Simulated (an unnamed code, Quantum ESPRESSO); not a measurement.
# Optical response of a layer of SnS2 (model structure), part 2 of 4

A sheet has no bulk dielectric constant, so the results for SnS2 (model structure) are given per area. The structure is a model built here, which may or may not match a known phase. The cell is first relaxed with the unnamed code.

Quantum ESPRESSO 7.5; DFT, PBE, plane waves with norm-conserving potentials (PseudoDojo), scalar-relativistic, independent-particle optical response without local fields and without the non-local commutator.

So far: Starting point; Relaxation.

## (3) Ground state

The self-consistent density comes first; it also tells whether there is a gap, which decides the occupations and the need for a Drude term.

This step: DFT, PBE, plane waves with norm-conserving potentials (PseudoDojo), scalar-relativistic, ground state (Quantum ESPRESSO 7.5).

The cell differs from the one that the last finished run ended in (c 29.711 → 18.810 Å).

scf.in

```
&control
  calculation = 'scf'
  prefix = 'x'
  outdir = './tmp'
  pseudo_dir = './'
  verbosity = 'high'
/
&system
  ibrav = 0
  nat = 3
  ntyp = 2
  ecutwfc = 70
  occupations = 'smearing'
  smearing = 'fd'
  degauss = 0.003675
  nbnd = 17
/
&electrons
  conv_thr = 1e-09
  electron_maxstep = 100
/
ATOMIC_SPECIES
  Sn 1.0 Sn.upf
  S 1.0 S.upf
CELL_PARAMETERS angstrom
  3.784189392600 0.000000000000 0.000000000000
  0.000000000000 3.784189392600 0.000000000000
  0.000000000000 0.000000000000 18.809971540000
ATOMIC_POSITIONS crystal
  Sn 1.000000000000 0.500000000000 0.500000000000
  S 0.000000000000 0.000000000000 0.581797228500
  S 0.500000000000 0.500000000000 0.418202771500
K_POINTS automatic
  6 6 1 0 0 0
```

Run with:

```bash
mpirun -n 4 pw.x -nk 4 -in scf.in
```

Output:

```text
for quantum simulation of materials; please cite

     using ibrav=0 with symmetry is DISCOURAGED, use correct ibrav instead

     G-vector sticks info
     --------------------
     sticks:   dense  smooth     PW     G-vecs:    dense   smooth      PW
     Sum        1137    1137    333               143741   143741   22289

     Using Slab Decomposition

     bravais-lattice index     =            0
     lattice parameter (alat)  =       7.1511  a.u.
     unit-cell volume          =    1817.7346 (a.u.)^3
     number of atoms/cell      =            3
     number of atomic types    =            2
     number of electrons       =        26.00
     number of Kohn-Sham states=           17
     kinetic-energy cutoff     =      70.0000  Ry
     charge density cutoff     =     280.0000  Ry
     scf convergence threshold =      1.0E-09
     mixing beta               =       0.7000
     number of iterations used =            8  plain     mixing
     Exchange-correlation= PBE
                           (   1   4   3   4   0   0   0)

     celldm(1)=   7.151082  celldm(2)=   0.000000  celldm(3)=   0.000000
     celldm(4)=   0.000000  celldm(5)=   0.000000  celldm(6)=   0.000000

     crystal axes: (cart. coord. in units of alat)
               a(1) = (   1.000000   0.000000   0.000000 )
               a(2) = (   0.000000   1.000000   0.000000 )
               a(3) = (   0.000000   0.000000   4.970674 )

     reciprocal axes: (cart. coord. in units 2 pi/alat)
               b(1) = (  1.000000  0.000000  0.000000 )
               b(2) = (  0.000000  1.000000  0.000000 )
               b(3) = (  0.000000  0.000000  0.201180 )

     ./Sn.upf
     Pseudo is Norm-conserving + core correction, Zval = 14.0
     Generated using ONCVPSP code by D. R. Hamann
     Using radial grid of 1628 points,  6 beta functions with:
                l(1) =   0
                l(2) =   0
                l(3) =   1
                l(4) =   1
                l(5) =   2
                l(6) =   2

     ./S.upf
     Pseudo is Norm-conserving + core correction, Zval =  6.0
     Generated using ONCVPSP code by D. R. Hamann
     Using radial grid of 1146 points,  6 beta functions with:
                l(1) =   0
                l(2) =   0
                l(3) =   1
                l(4) =   1
                l(5) =   2
                l(6) =   2

     atomic species   valence    mass     pseudopotential
     Sn               14.00     1.00000     Sn( 1.00)
     S                 6.00     1.00000     S ( 1.00)

      8 Sym. Ops. (no inversion) found ( 4 have fractional translation)

                                    s                        frac. trans.

     [... symmetry matrices left out ...]
   Cartesian axes

     site n.     atom                  positions (alat units)
         1        Sn     tau(   1) = (   1.0000000   0.5000000   2.4853370  )
         2        S      tau(   2) = (   0.0000000   0.0000000   2.8919243  )
         3        S      tau(   3) = (   0.5000000   0.5000000   2.0787496  )

   Crystallographic axes

     site n.     atom                  positions (cryst. coord.)
         1        Sn     tau(   1) = (  1.0000000  0.5000000  0.5000000  )
         2        S      tau(   2) = (  0.0000000  0.0000000  0.5817972  )
         3        S      tau(   3) = (  0.5000000  0.5000000  0.4182028  )

     number of k points=    10  Fermi-Dirac smearing, width (Ry)=  0.0037
                       cart. coord. in units 2pi/alat
        k(    1) = (   0.0000000   0.0000000   0.0000000), wk =   0.0555556
        k(    2) = (   0.0000000   0.1666667   0.0000000), wk =   0.2222222
        k(    3) = (   0.0000000   0.3333333   0.0000000), wk =   0.2222222
        k(    4) = (   0.0000000  -0.5000000   0.0000000), wk =   0.1111111
        k(    5) = (   0.1666667   0.1666667   0.0000000), wk =   0.2222222
        k(    6) = (   0.1666667   0.3333333   0.0000000), wk =   0.4444444
        k(    7) = (   0.1666667  -0.5000000   0.0000000), wk =   0.2222222
        k(    8) = (   0.3333333   0.3333333   0.0000000), wk =   0.2222222
        k(    9) = (   0.3333333  -0.5000000   0.0000000), wk =   0.2222222
        k(   10) = (  -0.5000000  -0.5000000   0.0000000), wk =   0.0555556

                       cryst. coord.
        k(    1) = (   0.0000000   0.0000000   0.0000000), wk =   0.0555556
        k(    2) = (   0.0000000   0.1666667   0.0000000), wk =   0.2222222
        k(    3) = (   0.0000000   0.3333333   0.0000000), wk =   0.2222222
        k(    4) = (   0.0000000  -0.5000000   0.0000000), wk =   0.1111111
        k(    5) = (   0.1666667   0.1666667   0.0000000), wk =   0.2222222
        k(    6) = (   0.1666667   0.3333333   0.0000000), wk =   0.4444444
        k(    7) = (   0.1666667  -0.5000000   0.0000000), wk =   0.2222222
        k(    8) = (   0.3333333   0.3333333   0.0000000), wk =   0.2222222
        k(    9) = (   0.3333333  -0.5000000   0.0000000), wk =   0.2222222
        k(   10) = (  -0.5000000  -0.5000000   0.0000000), wk =   0.0555556

     Dense  grid:   143741 G-vectors     FFT dimensions: (  40,  40, 192)

     Initial potential from superposition of free atoms

     starting charge      25.9984, renormalised to      26.0000

     negative rho (up, down):  2.759E-05 0.000E+00
     Starting wfcs are   17 randomized atomic wfcs

     Self-consistent Calculation

     iteration #  1     ecut=    70.00 Ry     beta= 0.70
     Davidson diagonalization with overlap

------------------
     ethr =  1.00E-02,  avg # of iterations =  4.3

     Threshold (ethr) on eigenvalues was too large:
     Diagonalizing with lowered threshold

     Davidson diagonalization with overlap

------------------
     ethr =  7.79E-04,  avg # of iterations =  1.9

     negative rho (up, down):  5.645E-07 0.000E+00

     total energy              =    -201.75125754 Ry
     estimated scf accuracy    <       0.18941596 Ry

     iteration #  2     ecut=    70.00 Ry     beta= 0.70
     Davidson diagonalization with overlap

------------------
     ethr =  7.29E-04,  avg # of iterations =  2.0

     negative rho (up, down):  2.016E-07 0.000E+00

     total energy              =    -201.78416671 Ry
     estimated scf accuracy    <       0.17386992 Ry

     iteration #  3     ecut=    70.00 Ry     beta= 0.70
     Davidson diagonalization with overlap

------------------
     ethr =  6.69E-04,  avg # of iterations =  2.0

     negative rho (up, down):  2.562E-08 0.000E+00

     total energy              =    -201.82367750 Ry
     estimated scf accuracy    <       0.00583142 Ry

     iteration #  4     ecut=    70.00 Ry     beta= 0.70
     Davidson diagonalization with overlap

------------------
     ethr =  2.24E-05,  avg # of iterations =  5.0

     total energy              =    -201.82484304 Ry
     estimated scf accuracy    <       0.00018970 Ry

     iteration #  5     ecut=    70.00 Ry     beta= 0.70
     Davidson diagonalization with overlap

------------------
     ethr =  7.30E-07,  avg # of iterations =  4.2

     total energy              =    -201.82486888 Ry
     estimated scf accuracy    <       0.00000783 Ry

     iteration #  6     ecut=    70.00 Ry     beta= 0.70
     Davidson diagonalization with overlap

------------------
     ethr =  3.01E-08,  avg # of iterations =  3.0

     total energy              =    -201.82487195 Ry
     estimated scf accuracy    <       0.00000106 Ry

     iteration #  7     ecut=    70.00 Ry     beta= 0.70
     Davidson diagonalization with overlap

------------------
     ethr =  4.09E-09,  avg # of iterations =  2.0

     total energy              =    -201.82487224 Ry
     estimated scf accuracy    <       0.00000004 Ry

     iteration #  8     ecut=    70.00 Ry     beta= 0.70
     Davidson diagonalization with overlap

------------------
     ethr =  1.38E-10,  avg # of iterations =  3.9

     total energy              =    -201.82487224 Ry
     estimated scf accuracy    <       0.00000004 Ry

     iteration #  9     ecut=    70.00 Ry     beta= 0.70
     Davidson diagonalization with overlap

------------------
     ethr =  1.38E-10,  avg # of iterations =  2.0

     End of self-consistent calculation

          k = 0.0000 0.0000 0.0000 ( 18083 PWs)   bands (ev):

   -24.2821 -24.2251 -24.2251 -24.1953 -24.1282 -16.0176 -14.6266  -8.0443
    -5.1692  -5.1692  -4.3288  -3.0590  -3.0590  -1.3562  -0.3364   3.1934
     3.1934

     occupation numbers
     1.0000   1.0000   1.0000   1.0000   1.0000   1.0000   1.0000   1.0000
     1.0000   1.0000   1.0000   1.0000   1.0000   0.0000   0.0000   0.0000
     0.0000

          k = 0.0000 0.1667 0.0000 ( 18037 PWs)   bands (ev):

   -24.2732 -24.2327 -24.2246 -24.1912 -24.1317 -15.8473 -14.5704  -8.2811
    -5.8942  -5.0787  -4.4270  -3.5226  -2.9968  -1.0182   0.6566   2.1757
     3.0811

     occupation numbers
     1.0000   1.0000   1.0000   1.0000   1.0000   1.0000   1.0000   1.0000
     1.0000   1.0000   1.0000   1.0000   1.0000   0.0000   0.0000   0.0000
     0.0000

          k = 0.0000 0.3333 0.0000 ( 17957 PWs)   bands (ev):

   -24.2679 -24.2384 -24.2236 -24.1796 -24.1389 -15.4332 -14.4786  -9.1231
    -6.3016  -4.9207  -4.8876  -3.9683  -2.8604  -0.9388   1.5992   2.2110
     2.7481

     occupation numbers
     1.0000   1.0000   1.0000   1.0000   1.0000   1.0000   1.0000   1.0000
     1.0000   1.0000   1.0000   1.0000   1.0000   0.0000   0.0000   0.0000
     0.0000

     [... further k points left out ...]

     the Fermi energy is    -2.0436 ev

!    total energy              =    -201.82487224 Ry
     estimated scf accuracy    <          4.3E-10 Ry
     smearing contrib. (-TS)   =      -0.00000001 Ry
     internal energy E=F+TS    =    -201.82487224 Ry

     The total energy is F=E-TS. E is the sum of the following terms:
     one-electron contribution =    -679.20707886 Ry
     hartree contribution      =     344.69247602 Ry
     xc contribution           =     -56.73332997 Ry
     ewald contribution        =     189.42306057 Ry

     convergence has been achieved in   9 iterations

     XML data file, charge density, pseudopotentials, collected wavefunctions

=------------------------------------------------------------------------------=
   JOB DONE.
=------------------------------------------------------------------------------=
```

Numbers from this step:

| Quantity | Value |
| --- | --- |
| total energy | -201.8 Ry |
| gap on the k-mesh | 1.428 eV |
| direct gap on the mesh | 1.703 eV |

There is a gap, 1.43 eV on this mesh (points off the mesh can give less), so no carriers' term is needed.

[end of part 2 of 4]

[Machine, clock, banner and «Message from routine» lines are left out of the logs.]

[Logs are printed without paths, hosts, clocks, repeated set-up lines and the standing remarks that a program may print on its own settings, such as how far it seeks lower states.]

[Hosts, paths, dates, database ids (printed as entryN), source tags and the programs' standing remarks are cut or masked in the printed files.]
